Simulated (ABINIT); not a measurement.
## How the form of the self-energy moves the gap of AgBr (Bromargyrite)

How much does the gap of AgBr (Bromargyrite) depend on the approximation to the self-energy?

Program: ABINIT 10.8.3. Level of theory: PBE and many-body steps on it, plane waves. Results are calculated unless marked as measured.

Report form: the programs' logs are mostly left out.

### Step 1. The starting structure

Symmetry: Fm-3m, No. 225, cubic system. Conventional cell: a = 5.774 Å, b = 5.774 Å, c = 5.774 Å, α = 90.00°, β = 90.00°, γ = 90.00°. Nearest to Ag lie 6 Br at 2.89 Å. Nearest to Br lie 6 Ag at 2.89 Å. Farther neighbours and most contacts between anions are not listed.

The cell and positions come from the Crystallography Open Database and are kept as given unless a step says otherwise.

### Step 2. Empty states on the mesh, 6×6×6 mesh, 330 bands

This step: ABINIT 10.8.3; DFT, PBE, plane waves, norm-conserving pseudopotentials.

The sums over transitions need many empty states on a uniform mesh; this step solves for them.

run.abi reads:

```
acell 3*1.0 Angstrom
rprim 
  0.000000000000 2.887250000000 2.887250000000
  2.887250000000 0.000000000000 2.887250000000
  2.887250000000 2.887250000000 0.000000000000
ntypat 2
znucl 47 35
natom 2
typat 1 2
xred 
  0.000000000000 0.000000000000 0.000000000000
  0.500000000000 0.500000000000 0.500000000000
pp_dirpath "pseudos"
pseudos "Ag.upf, Br.upf"
ecut 37
ngkpt 6 6 6
nshiftk 1
shiftk 0 0 0
kptopt 1
chksymbreak 0
irdden 1
istwfk *1
nband 330
prtvol 0
optdriver 6
gwr_task "HDIAGO"
paral_kgb 0
occopt 1
indata_prefix "in"
outdata_prefix "out"
tmpdata_prefix "tmp"
```

Run with:

```sh
> OMP_NUM_THREADS=1 mpirun -n 8 abinit run.abi > log
```

Run time: 59 s. Hardware: 8 MPI ranks of Arm Neoverse V2, shared host; peak memory 5.8 GiB; 7.9 min of CPU time.

This step gave:

| Item | Value |
| --- | --- |
| gap | 0.6764 eV |
| k of the valence top | 0.5, 0, 0 |
| k of the conduction bottom | 0, 0, 0 |
| least direct gap | 2.544 eV |
| k points computed | 16 |
| lowest point of the top converged band, above the valence top | 186.8742 eV |

On this mesh the gap is 0.676 eV.

The density comes from a self-consistent run that is not shown.

### Step 3. Screening, 6×6×6 mesh, 139 bands, screening to 176.9 eV

The RPA dielectric matrix is built and inverted for each q.

This step: RPA screening on PBE, plane waves, norm-conserving pseudopotentials.

Edit run.abi of step 2 so:

```diff
@@ -20,10 +20,11 @@
 chksymbreak 0
-irdden 1
 istwfk *1
-nband 330
-prtvol 0
-optdriver 6
-gwr_task "HDIAGO"
-paral_kgb 0
 occopt 1
+irdwfk 1
+optdriver 3
+nband 139
+ecuteps 6.5
+inclvkb 2
+awtr 1
+symchi 1
 indata_prefix "in"
```

Wall time 2 min (8 MPI ranks); peak memory 2.7 GiB; 16 min of CPU time.

Numbers from this step:

```
ε∞ with local fields, on this mesh, along the program's q direction : 5.962
the same without local fields                                       : 6.495
plasma frequency                                                    : 27.29 eV
plane waves in the screening matrix                                 : 259
```

Local fields lower ε∞ by 8 %.

### Step 4. G0W0, Godby-Needs plasmon pole

The self-energy is evaluated for the states that the input lists, and the levels follow from it, in one-shot runs by the linearised quasiparticle equation.

This step: G0W0 on PBE, plane waves, norm-conserving pseudopotentials.

Edit run.abi of step 3 so:

```diff
@@ -23,8 +23,17 @@
 irdwfk 1
-optdriver 3
+optdriver 4
 nband 139
+gwcalctyp 0
+ecutsigx 37
+symsigma 1
+nkptgw 2
+kptgw 
+  0.5000000000 0.0000000000 0.0000000000
+  0.0000000000 0.0000000000 0.0000000000
+bdgw 
+  12 15
+  11 17
 ecuteps 6.5
-inclvkb 2
-awtr 1
-symchi 1
+irdscr 1
+ppmodel 1
 indata_prefix "in"
```

Elapsed: 15 s, on 8 MPI ranks; peak memory 2.6 GiB.

Numbers from this step:

```yaml
g0w0_gap_on_the_points_computed: 1.648 eV
starting_gap_on_the_mesh: 0.6764 eV
k_of_the_valence_top: 0.5, 0, 0
k_of_the_conduction_bottom: 0, 0, 0
z_at_the_valence_top: 0.797
z_at_the_conduction_bottom: 0.827
least_direct_g0w0_gap_on_the_computed_points: 3.715 eV
```

The gap on the mesh goes from 0.68 eV to 1.65 eV, a correction of +0.97 eV.

### Step 5. G0W0, von der Linden-Horsch plasmon pole

Edit run.abi of step 4 so:

```diff
@@ -37,3 +37,3 @@
 irdscr 1
-ppmodel 1
+ppmodel 3
 indata_prefix "in"
```

Wall time 7.9 s (8 MPI ranks); peak memory 2.1 GiB.

This step gave:

- G0W0 gap on the points computed: 1.456 eV
- starting gap on the mesh: 0.6764 eV
- k of the valence top: 0.5, 0, 0
- k of the conduction bottom: 0, 0, 0
- Z at the valence top: 0.862
- Z at the conduction bottom: 0.883
- least direct G0W0 gap on the computed points: 3.767 eV

Against G0W0 in ABINIT (6×6×6 mesh, 139 bands, screening to 176.9 eV, Godby-Needs plasmon pole), the gap moves by −0.192 eV.

### Step 6. G0W0, Engel-Farid plasmon pole

Edit run.abi of step 5 so:

```diff
@@ -37,3 +37,3 @@
 irdscr 1
-ppmodel 3
+ppmodel 4
 indata_prefix "in"
```

It took 7.9 s on 8 MPI ranks; peak memory 2.2 GiB.

This step gave:

```yaml
g0w0_gap_on_the_points_computed: 1.551 eV
starting_gap_on_the_mesh: 0.6764 eV
k_of_the_valence_top: 0.5, 0, 0
k_of_the_conduction_bottom: 0, 0, 0
least_direct_g0w0_gap_on_the_computed_points: 3.641 eV
```

Against G0W0 in ABINIT (6×6×6 mesh, 139 bands, screening to 176.9 eV, Godby-Needs plasmon pole), the gap moves by −0.097 eV.

### Step 7. One-shot COHSEX

This step: one-shot COHSEX on PBE, plane waves, norm-conserving pseudopotentials.

Edit run.abi of step 6 so:

```diff
@@ -25,3 +25,3 @@
 nband 139
-gwcalctyp 0
+gwcalctyp 7
 ecutsigx 37
@@ -37,3 +37,2 @@
 irdscr 1
-ppmodel 4
 indata_prefix "in"
```

Run time: 3.2 s. Hardware: 8 MPI ranks; peak memory 1.4 GiB.

Numbers from this step:

- quasiparticle gap on the points computed: 2.304 eV
- starting gap on the mesh: 0.6764 eV
- k of the valence top: 0.5, 0, 0
- k of the conduction bottom: 0, 0, 0
- least direct quasiparticle gap on the computed points: 4.408 eV

Against G0W0 in ABINIT (6×6×6 mesh, 139 bands, screening to 176.9 eV, Godby-Needs plasmon pole), the gap moves by +0.656 eV.

### Step 8. One-shot Hartree-Fock

This step: one-shot Hartree-Fock on PBE, plane waves, norm-conserving pseudopotentials.

Edit run.abi of step 7 so:

```diff
@@ -24,4 +24,4 @@
 optdriver 4
-nband 139
-gwcalctyp 7
+nband 17
+gwcalctyp 5
 ecutsigx 37
@@ -35,4 +35,4 @@
   11 17
-ecuteps 6.5
-irdscr 1
+ixc_sigma 40
+fftgw 31
 indata_prefix "in"
```

Elapsed: 2.8 s, on 8 MPI ranks; peak memory 0.25 GiB; 22 s of CPU time.

Numbers from this step:

- quasiparticle gap on the points computed: 8.814 eV
- starting gap on the mesh: 0.6764 eV
- k of the valence top: 0.5, 0, 0
- k of the conduction bottom: 0, 0, 0
- least direct quasiparticle gap on the computed points: 9.893 eV

Against G0W0 in ABINIT (6×6×6 mesh, 139 bands, screening to 176.9 eV, Godby-Needs plasmon pole), the gap moves by +7.166 eV.

### Step 9. Side by side

Times are wall times on 8 MPI ranks of Arm Neoverse V2, shared host, good to a factor of about two. A run's time includes the screening step that it read.

```tsv
run	mesh	bands	screening cutoff (eV)	DFT gap (eV)	gap on the mesh (eV)	direct (eV)	ε∞ used	time
G0W0, Godby-Needs plasmon pole	6×6×6	139	176.9	0.676	1.648	3.715	5.96	2.3 min
G0W0, von der Linden-Horsch plasmon pole	6×6×6	139	176.9	0.676	1.456	3.767	5.96	2.2 min
G0W0, Engel-Farid plasmon pole	6×6×6	139	176.9	0.676	1.551	3.641	5.96	2.2 min
one-shot COHSEX	6×6×6	139	176.9	0.676	2.304	4.408	5.96	2.1 min
one-shot Hartree-Fock	6×6×6	-	-	0.676	8.814	9.893	-	2.8 s
```

### Step 10. What came out

```
G0W0, Godby-Needs plasmon pole           : 1.648 eV
G0W0, von der Linden-Horsch plasmon pole : 1.456 eV
G0W0, Engel-Farid plasmon pole           : 1.551 eV
one-shot COHSEX                          : 2.304 eV
one-shot Hartree-Fock                    : 8.814 eV
known limits                             : not at the basis limit; d shell near the gap, gap tends to lie low; no spin-orbit coupling
```

In words: G0W0, von der Linden-Horsch plasmon pole: −0.192 eV against G0W0, Godby-Needs plasmon pole. G0W0, Engel-Farid plasmon pole: −0.097 eV against G0W0, Godby-Needs plasmon pole. One-shot COHSEX: +0.656 eV against G0W0, Godby-Needs plasmon pole. One-shot Hartree-Fock: +7.166 eV against G0W0, Godby-Needs plasmon pole. Bare exchange alone opens the gap to 8.81 eV; against G0W0, correlation takes back 7.17 eV. Static COHSEX lies above G0W0: it lacks the factor Z and overstates the Coulomb hole of the filled states. Bands and cutoff are finite, so the gap is not at the basis limit. The miss can reach some tenths of an eV and take either sign; the mesh is an error of its own. In the G0W0 runs levels were corrected at 2 k points alone, so a gap called «on the mesh» is the least over those, and an edge elsewhere would be missed. A d shell, filled or nearly so, lies near the gap. One-shot GW converges very slowly in bands there, not always from below, and on a semilocal start the gap tends to come out low; starts rich in exact exchange can overshoot instead. The many-body steps are scalar-relativistic: spin-orbit coupling is not in them.

[Paths, hosts, dates, memory and timing lines, banners, echoed tables and standing remarks are left out of the program output.]

[Logs are printed without paths, hosts, clocks, repeated set-up lines and the standing remarks that a program may print on its own settings, such as how far it seeks lower states.]

[Runs of the session that timed out or met a known fault of the program may be left out.]

[Hosts, paths, dates, database ids (printed as entryN), source tags and the programs' standing remarks are cut or masked in the printed files.]

[G0W0 gaps are taken among the corrected bands and points alone; a level outside them can change the order at an edge.]

[Where the unnamed code stands beside ABINIT at settings called matched, ABINIT's density can come from a denser mesh and the files from another edition; pairs whose starting gaps differed by over 0.03 eV were left out, so agreement reads better than it is.]
